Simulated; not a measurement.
# C (Fd-3m):V_C-V_C, thermodynamic levels from a 128-atom cell

Charge states of V_C-V_C in C (Fd-3m), set against the band edges. Model: a cell of 128 host atoms with 2 C taken out.

Main program and level: unnamed code; place-levels on PBEsol runs: charge-transition levels and formation energies with image-charge correction and potential alignment at the atomic sites; PAW set soft_1.

Experimental background.

For C, diamond (bulk crystal), “Enhanced Electron Emission Performance and Air‐Surface Stability in ScO‐Terminated Diamond for Thermionic Energy Converters” (2024, pmc:11600692) quotes earlier work: band gap (experimental band gap used as input) 5.47 eV [Literature experimental gap used as input, no source or temperature given; indirect gap …].

### 1. Set-up

The cell holds 126 atoms: 126 C. Cell: a = 10.052 Å, b = 10.052 Å, c = 10.052 Å, α = 60.0°, β = 60.0°, γ = 60.0°. It derives from C (space group Fd-3m). Nearest the centre at fractional (0.406, 0.531, 0.531): C53 at 1.94 Å, C84 at 1.94 Å, C83 at 1.94 Å, C54 at 1.94 Å, C77 at 1.94 Å, C60 at 1.94 Å, C55 at 2.63 Å, C76 at 2.63 Å.

The host's dielectric constants go in as inputs: 5.87 for the electrons alone, 5.87 with the ions, from a response run on this crystal (DFPT, PBEsol) at that run's own cell.

The cell's shortest repeat is 10.1 Å.

### 2. The runs of each charge state

Levels follow from differences of total energies between charge states, each relaxed by itself.

Each atom starts 0.05 Å or so off its site in a random direction: a symmetric start keeps its symmetry, and would miss off-centre moves and Jahn–Teller distortions. Forces are taken at one point at (¼, ¼, ¼). The cell holds 2 electrons more than the neutral one, with a uniform background that keeps it neutral on the whole.

The sampling was tested on the host first: at the k-points planned (1x1x1 shifted 0.25 0.25 0.25) its energy lies 0.034 eV an atom from the dense-mesh value, so the final energies take a denser sampling.

One state's input; the others differ in charge, spin, start and seed, and in occupations where the table says so.

Input file qm2.relax/input.yaml:

```yaml
crystal:
  lattice:
    - [0.0, 7.10752372, 7.10752372]
    - [7.10752372, 0.0, 7.10752372]
    - [7.10752372, 7.10752372, 0.0]
  atoms:
    - { symbol: C, position: [0.0, 0.0, 0.0] }
    - { symbol: C, position: [0.0625, 0.0625, 0.0625] }
[... 43 atom lines left out ...]
    - { symbol: C, position: [0.3125, 0.3125, 0.5625] }
[... 1 atom line left out ...]
    - { symbol: C, position: [0.3125, 0.3125, 0.8125] }
[... 3 atom lines left out ...]
    - { symbol: C, position: [0.3125, 0.5625, 0.3125] }
    - { symbol: C, position: [0.25, 0.5, 0.5] }
    - { symbol: C, position: [0.25, 0.5, 0.75] }
    - { symbol: C, position: [0.3125, 0.5625, 0.8125] }
[... 3 atom lines left out ...]
    - { symbol: C, position: [0.3125, 0.8125, 0.3125] }
    - { symbol: C, position: [0.25, 0.75, 0.5] }
    - { symbol: C, position: [0.3125, 0.8125, 0.5625] }
[... 14 atom lines left out ...]
    - { symbol: C, position: [0.5, 0.25, 0.5] }
    - { symbol: C, position: [0.5625, 0.3125, 0.5625] }
    - { symbol: C, position: [0.5, 0.25, 0.75] }
    - { symbol: C, position: [0.5625, 0.3125, 0.8125] }
[... 2 atom lines left out ...]
    - { symbol: C, position: [0.5, 0.5, 0.25] }
    - { symbol: C, position: [0.5625, 0.5625, 0.3125] }
    - { symbol: C, position: [0.5625, 0.5625, 0.5625] }
    - { symbol: C, position: [0.5, 0.5, 0.75] }
[... 3 atom lines left out ...]
    - { symbol: C, position: [0.5, 0.75, 0.25] }
    - { symbol: C, position: [0.5625, 0.8125, 0.3125] }
    - { symbol: C, position: [0.5, 0.75, 0.5] }
[... 34 atom lines left out ...]
    - { symbol: C, position: [0.8125, 0.8125, 0.8125] }
  host:
    repeats: [4, 4, 4]
    atoms:
      - { symbol: C, position: [0.0, 0.0, 0.0] }
      - { symbol: C, position: [0.25, 0.25, 0.25] }
total_charge: -2
basis:
  ecutwfc: 420
  xc_grid: 2
hamiltonian:
  xc: pbesol
  pseudopotentials: { kind: paw, paw: { folder: soft_1 }, xc_functional: pbe }
kpoints:
  mp_grid: { grid: [1, 1, 1], shift: [0.25, 0.25, 0.25] }
scf:
  occupations: { method: fixed }
  max_iter: 80
output:
  forces: true
  charged_corrections:
    epsilon: 5.87
    static_epsilon: 5.87
    defect_position: [0.40625, 0.53125, 0.53125]
relax:
  f_tol: 0.02
  max_steps: 80
  random_displacement: { amplitude: 0.05, seed: 7014 }
checkpoint:
  write: "../qm2.relax.run"
  compress: false
  write_wavefunctions: true
  write_every: 100000
```

On the command line:

```console
$ dft run input.yaml --threads 4 --pin off --max-ram 15073MiB --backend cpu --events-out ev --progress --plain --runs-dir out
```

The relaxed structure is kept and the sampling changed to a 2×2×2 shifted mesh.

The run of this state that the levels use, under PBEsol:

Input file qm2.point/input.yaml:

```yaml
crystal:
  checkpoint: "../qm2.relax.run"
  host: checkpoint
total_charge: -2
basis:
  ecutwfc: 420
  xc_grid: 2
hamiltonian:
  xc: pbesol
  pseudopotentials: { kind: paw, paw: { folder: soft_1 }, xc_functional: pbe }
kpoints:
  mp_grid: { grid: [2, 2, 2], shift: [0.5, 0.5, 0.5] }
scf:
  occupations: { method: fermi_dirac, width: 0.01 }
  max_iter: 80
output:
  forces: true
  eigenvalues: true
  charged_corrections:
    epsilon: 5.87
    static_epsilon: 5.87
    defect_position: [0.40625, 0.53125, 0.53125]
  eigenstates: { localisation: true }
  populations: true
checkpoint:
  read: "../qm2.relax.run"
  write: "../qm2.point.run"
  compress: false
  write_wavefunctions: false
  write_every: 100000
```

Relaxations under PBEsol at one point at (¼, ¼, ¼); times on 4 threads of Arm Neoverse V2, shared host:

| charge | moment (μB) | occupations | outcome | steps | largest displacement against the far atoms (Å) | time |
| --- | --- | --- | --- | --- | --- | --- |
| −2 | 0 | fixed | converged | 6 | 0.08 | 94 s |
| −2 | 2 | fixed | converged | 8 | 0.10 | 8.7 min |
| −1 | 1 | fixed | converged | 7 | 0.10 | 6.8 min |
| 0 | 0 | fixed | converged | 11 | 0.11 | 3.4 min |
| 0 | 2 | fixed | converged | 6 | 0.09 | 4.1 min |
| +1 | 1 | fixed | converged | 6 | 0.12 | 4.8 min |
| +2 | 0 | fixed | converged | 7 | 0.12 | 93 s |
| +2 | 2 | fixed | converged | 7 | 0.12 | 4.9 min |

Single points under PBEsol at a 2×2×2 shifted mesh; times on 4 threads of Arm Neoverse V2, shared host:

| charge | moment (μB) | occupations | outcome | time |
| --- | --- | --- | --- | --- |
| −2 | 0 | fermi-dirac | converged | 1.9 min |
| −2 | 2 | fermi-dirac | converged | 2.3 min |
| −1 | 1 | fermi-dirac | converged | 5.7 min |
| 0 | 0 | fermi-dirac | converged | 2.1 min |
| 0 | 2 | fermi-dirac | converged | 5 min |
| +1 | 1 | fermi-dirac | converged | 2.4 min |
| +2 | 0 | fermi-dirac | converged | 1.9 min |
| +2 | 2 | fermi-dirac | converged | 5.6 min |

Distances (Å) from the ideal centre to the nearest atoms after relaxation with PBEsol:

| charge | moment (μB) | 1. | 2. | 3. | 4. | 5. | 6. |
| --- | --- | --- | --- | --- | --- | --- | --- |
| −2 | 0 | C 1.99 | C 1.99 | C 2.00 | C 2.00 | C 2.01 | C 2.01 |
| −2 | 2 | C 2.00 | C 2.00 | C 2.00 | C 2.00 | C 2.03 | C 2.03 |
| −1 | 1 | C 2.00 | C 2.00 | C 2.01 | C 2.01 | C 2.02 | C 2.03 |
| 0 | 0 | C 1.99 | C 2.00 | C 2.02 | C 2.02 | C 2.03 | C 2.03 |
| 0 | 2 | C 2.02 | C 2.02 | C 2.02 | C 2.02 | C 2.02 | C 2.03 |
| +1 | 1 | C 2.02 | C 2.02 | C 2.03 | C 2.03 | C 2.05 | C 2.05 |
| +2 | 0 | C 2.05 | C 2.05 | C 2.05 | C 2.05 | C 2.05 | C 2.06 |
| +2 | 2 | C 2.03 | C 2.03 | C 2.03 | C 2.03 | C 2.04 | C 2.05 |

### 3. Placing the levels, PBEsol

A charged cell interacts with its images and the background, and its potential has another zero than the host's. place-levels removes the first by a point-charge model, screened by the static dielectric constant since the ions have relaxed around the charge, and the second by comparing potentials at atoms far from the defect.

The host is a run of the defect-free crystal in the same cutoffs, grids and k-points, so that basis and sampling errors cancel in part in the differences. The host is run in a cell of 2 atoms on a matching mesh. Its band edges are searched through the zone by a band path, so the gap is smaller than, or equal to, that on the mesh. Chemical potentials are energies per atom of C (diamond), run with the same functional and cutoff. Carbon is taken as diamond, which semilocal functionals can put about 0.1 eV an atom over graphite.

Input file levels.point.yaml:

```yaml
host:
  run: host.point.run
states: [qm2.point.run, qm2_M2.point.run, qm1_M1.point.run, q0.point.run, q0_M2.point.run, qp1_M1.point.run, qp2.point.run, qp2_M2.point.run]
geometry_from:
  qm2.point.run: qm2.relax.run
  qm2_M2.point.run: qm2_M2.relax.run
  qm1_M1.point.run: qm1_M1.relax.run
  q0.point.run: q0.relax.run
  q0_M2.point.run: q0_M2.relax.run
  qp1_M1.point.run: qp1_M1.relax.run
  qp2.point.run: qp2.relax.run
  qp2_M2.point.run: qp2_M2.relax.run
  host.point.run: host.relax.run
chemical_potentials:
  C:
    energy: -246.668769
    dataset: "<sha256 of the dataset>"
epsilon: 5.87
static_epsilon: 5.87
vertical:
  - { from: qm2.point.run, to: qm2.point_neutral.run }
  - { from: qm2_M2.point.run, to: qm2_M2.point_neutral.run }
  - { from: qm1_M1.point.run, to: qm1_M1.point_neutral.run }
  - { from: qp1_M1.point.run, to: qp1_M1.point_neutral.run }
  - { from: qp2.point.run, to: qp2.point_neutral.run }
  - { from: qp2_M2.point.run, to: qp2_M2.point_neutral.run }
```

On the command line:

```console
$ dft place-levels levels.point.yaml -- --threads 4 --pin off --max-ram 15073MiB
```

Numbers of over 12 decimals in the logs are rounded to 6 here.

The log of the run:

```text
[... repeated set-up lines and file paths are left out, and long positions are rounded to six places ...]
(+2/+1) 0.000 eV above the valence edge (-0.273 eV without the band-filling correction), 4.020 eV under the conduction edge
(+1/0) 0.679 eV above the valence edge, 3.340 eV under the conduction edge
(0/-1) 1.831 eV above the valence edge, 2.189 eV under the conduction edge
(-1/-2) 2.983 eV above the valence edge, 1.037 eV under the conduction edge
formation energy of charge +2: +8.666 eV with the Fermi level at the valence edge
formation energy of charge +1: +8.666 eV with the Fermi level at the valence edge
formation energy of charge 0: +9.346 eV with the Fermi level at the valence edge
formation energy of charge -1: +11.177 eV with the Fermi level at the valence edge
formation energy of charge -2: +14.159 eV with the Fermi level at the valence edge
vertical -2 to 0: no energy, since no alignment is typed
  the change from vertical[0].from (qm2.point.run) to vertical[0].to (qm2.point_neutral.run): by its potential at epsilon 5.87 it stands at 0.406 0.531 0.532, with an rms radius of about 2.5 Å (1.5 1.4 1.4 Å across the planes of the cell's vectors); [...]
vertical -2 to 0: no energy, since no alignment is typed
  the change from vertical[1].from (qm2_M2.point.run) to vertical[1].to (qm2_M2.point_neutral.run): by its potential at epsilon 5.87 it stands at 0.406 0.531 0.531, with an rms radius of about 2.5 Å (1.6 1.4 1.4 Å across the planes of the cell's vectors); [...]
vertical -1 to 0: no energy, since no alignment is typed
  the change from vertical[2].from (qm1_M1.point.run) to vertical[2].to (qm1_M1.point_neutral.run): by its potential at epsilon 5.87 it stands at 0.362 0.539 0.539, with an rms radius of about 2.5 Å (1.6 1.4 1.4 Å across the planes of the cell's vectors); [...]
vertical +1 to 0: no energy, since no alignment is typed
  the change from vertical[3].from (qp1_M1.point.run) to vertical[3].to (qp1_M1.point_neutral.run): by its potential at epsilon 5.87 it stands at 0.406 0.532 0.532, with an rms radius of about 2.6 Å (1.6 1.5 1.5 Å across the planes of the cell's vectors); [...]
vertical +2 to 0: no energy, since no alignment is typed
  the change from vertical[4].from (qp2.point.run) to vertical[4].to (qp2.point_neutral.run): by its potential at epsilon 5.87 it stands at 0.406 0.531 0.531, with an rms radius of about 2.7 Å (1.6 1.5 1.5 Å across the planes of the cell's vectors); [...]
vertical +2 to 0: no energy, since no alignment is typed
  the change from vertical[5].from (qp2_M2.point.run) to vertical[5].to (qp2_M2.point_neutral.run): by its potential at epsilon 5.87 it stands at 0.407 0.531 0.531, with an rms radius of about 3.4 Å (2.0 1.9 1.9 Å across the planes of the cell's vectors); [...]
  edges by pbesol, gap 4.020 eV; the host is sampled to repeats of 20.10 Å
  the defect's cells are sampled to repeats of 20.10 Å, like sampling
  charge +2: -31098.3926 eV with its correction of +0.581 eV, at epsilon 5.87, aligned at sites: -0.5006 eV, mean over 42 atomic sites at or beyond 5.03 Å from the defect at [0.4063, 0.5313, 0.5313], with +0.000000 for the charge's moments and without [...]
  charge +1: -31085.1321 eV with its correction of -0.035 eV, at epsilon 5.87, aligned at sites: -0.4305 eV, mean over 42 atomic sites at or beyond 5.03 Å from the defect at [0.4063, 0.5313, 0.5313], with +0.000000 for the charge's moments and without [...]
  charge 0: +0.000 eV for its dipole among its images, +0.000 omitted
  states[4] (q0_M2.point.run): levels filled in part (TS 0.005 eV): its energy is of no whole electron's
  charge -1: -31055.5540 eV with its correction of +0.711 eV, at epsilon 5.87, aligned at sites: -0.3152 eV, mean over 42 atomic sites at or beyond 5.03 Å from the defect at [0.4063, 0.5313, 0.5313], with -0.000183 for the charge's moments and without [...]
  charge -2: -31039.0377 eV with its correction of +2.123 eV, at epsilon 5.87, aligned at sites: -0.2700 eV, mean over 42 atomic sites at or beyond 5.03 Å from the defect at [0.4063, 0.5313, 0.5313], with +0.000000 for the charge's moments and without [...]
  states[0] (qm2.point.run): levels filled in part (TS 0.001 eV): its energy is of no whole electron's
  charge +2: states[7] (qp2_M2.point.run) stands 0.960 eV higher, with a moment of 2.00 μB against 0.00
  states[7] (qp2_M2.point.run): levels filled in part (TS 0.001 eV): its energy is of no whole electron's
  charge 0: states[3] (q0.point.run) stands 0.138 eV higher, with a moment of 0.00 μB against 2.00
  states[3] (q0.point.run): levels filled in part (TS 0.007 eV): its energy is of no whole electron's
  charge -2: states[1] (qm2_M2.point.run) stands 0.117 eV higher, with a moment of 2.00 μB against 0.00
  states[1] (qm2_M2.point.run): levels filled in part (TS 0.002 eV): its energy is of no whole electron's
  of states[6] (qp2.point.run): it parts from the run at its places by a charge that spreads by about 1.6 Å along one vector (1.4 Å or more is wide), by its potential at epsilon 5.87, taken for that of held ions (one typed too small widens it), where the cell [...]
  of states[5] (qp1_M1.point.run): it parts from the run at its places by a charge that spreads by about 1.6 Å along one vector (1.4 Å or more is wide), by its potential at epsilon 5.87, taken for that of held ions (one typed too small widens it), where the [...]
  of states[2] (qm1_M1.point.run): it parts from the run at its places by a charge that spreads by about 1.6 Å along one vector (1.4 Å or more is wide), by its potential at epsilon 5.87, taken for that of held ions (one typed too small widens it), where the [...]
  of states[0] (qm2.point.run): it parts from the run at its places by a charge that spreads by about 1.5 Å along one vector (1.4 Å or more is wide), by its potential at epsilon 5.87, taken for that of held ions (one typed too small widens it), where the cell [...]
  of states[7] (qp2_M2.point.run): it parts from the run at its places by a charge that spreads by about 2 Å along one vector (1.4 Å or more is wide), by its potential at epsilon 5.87, taken for that of held ions (one typed too small widens it), where the [...]
  of states[1] (qm2_M2.point.run): it parts from the run at its places by a charge that spreads by about 1.6 Å along one vector (1.4 Å or more is wide), by its potential at epsilon 5.87, taken for that of held ions (one typed too small widens it), where the [...]
  vertical[0].from (qm2.point.run): levels filled in part (TS 0.001 eV): its energy is of no whole electron's
  of vertical[0].from (qm2.point.run): it parts from the run at its places by a charge that spreads by about 1.5 Å along one vector (1.4 Å or more is wide), by its potential at epsilon 5.87, taken for that of held ions (one typed too small widens it), where [...]
  vertical[0].to (qm2.point_neutral.run): levels filled in part (TS 0.011 eV): its energy is of no whole electron's
  vertical[1].from (qm2_M2.point.run): levels filled in part (TS 0.002 eV): its energy is of no whole electron's
  of vertical[1].from (qm2_M2.point.run): it parts from the run at its places by a charge that spreads by about 1.6 Å along one vector (1.4 Å or more is wide), by its potential at epsilon 5.87, taken for that of held ions (one typed too small widens it), [...]
  vertical[1].to (qm2_M2.point_neutral.run): levels filled in part (TS 0.011 eV): its energy is of no whole electron's
  of vertical[2].from (qm1_M1.point.run): its moments are held at its close (magnetization.spin_locking), by a field of 0.044 eV a Bohr magneton, and its energy and levels are of the state that this holds: a run that lets them go can end lower; [...]
  vertical[2].to (qm1_M1.point_neutral.run): levels filled in part (TS 0.009 eV): its energy is of no whole electron's
  of vertical[3].from (qp1_M1.point.run): it parts from the run at its places by a charge that spreads by about 1.6 Å along one vector (1.4 Å or more is wide), by its potential at epsilon 5.87, taken for that of held ions (one typed too small widens it), [...]
  vertical[3].to (qp1_M1.point_neutral.run): levels filled in part (TS 0.009 eV): its energy is of no whole electron's
  of vertical[4].from (qp2.point.run): it parts from the run at its places by a charge that spreads by about 1.6 Å along one vector (1.4 Å or more is wide), by its potential at epsilon 5.87, taken for that of held ions (one typed too small widens it), where [...]
  vertical[4].to (qp2.point_neutral.run): levels filled in part (TS 0.011 eV): its energy is of no whole electron's
  vertical[5].from (qp2_M2.point.run): levels filled in part (TS 0.001 eV): its energy is of no whole electron's
  of vertical[5].from (qp2_M2.point.run): its moments are held at its close (magnetization.spin_locking), by a field of 0.567 eV a Bohr magneton, and its energy and levels are of the state that this holds: a run that lets them go can end lower; [...]
  vertical[5].to (qp2_M2.point_neutral.run): levels filled in part (TS 0.009 eV): its energy is of no whole electron's
```

The job ended after 1.2 s (4 threads of Arm Neoverse V2, shared host).

(Part 1 of 2 ends here.)

[Logs are printed without paths, hosts, clocks, repeated set-up lines and the standing remarks that a program may print on its own settings, such as how far it seeks lower states.]

[Hosts, paths, dates, database ids (printed as entryN), source tags and the programs' standing remarks are cut or masked in the printed files.]

[Where a table of states has a column of steps, it counts the stored structures, which are thinned; the runs took as many ionic steps or more.]

[A defect's name tells the site on which it was built; relaxed atoms can leave that site.]

[For some hosts the program warned that the k-mesh of the response run may be too coarse for force constants and the static dielectric constant; such warnings are not shown here.]
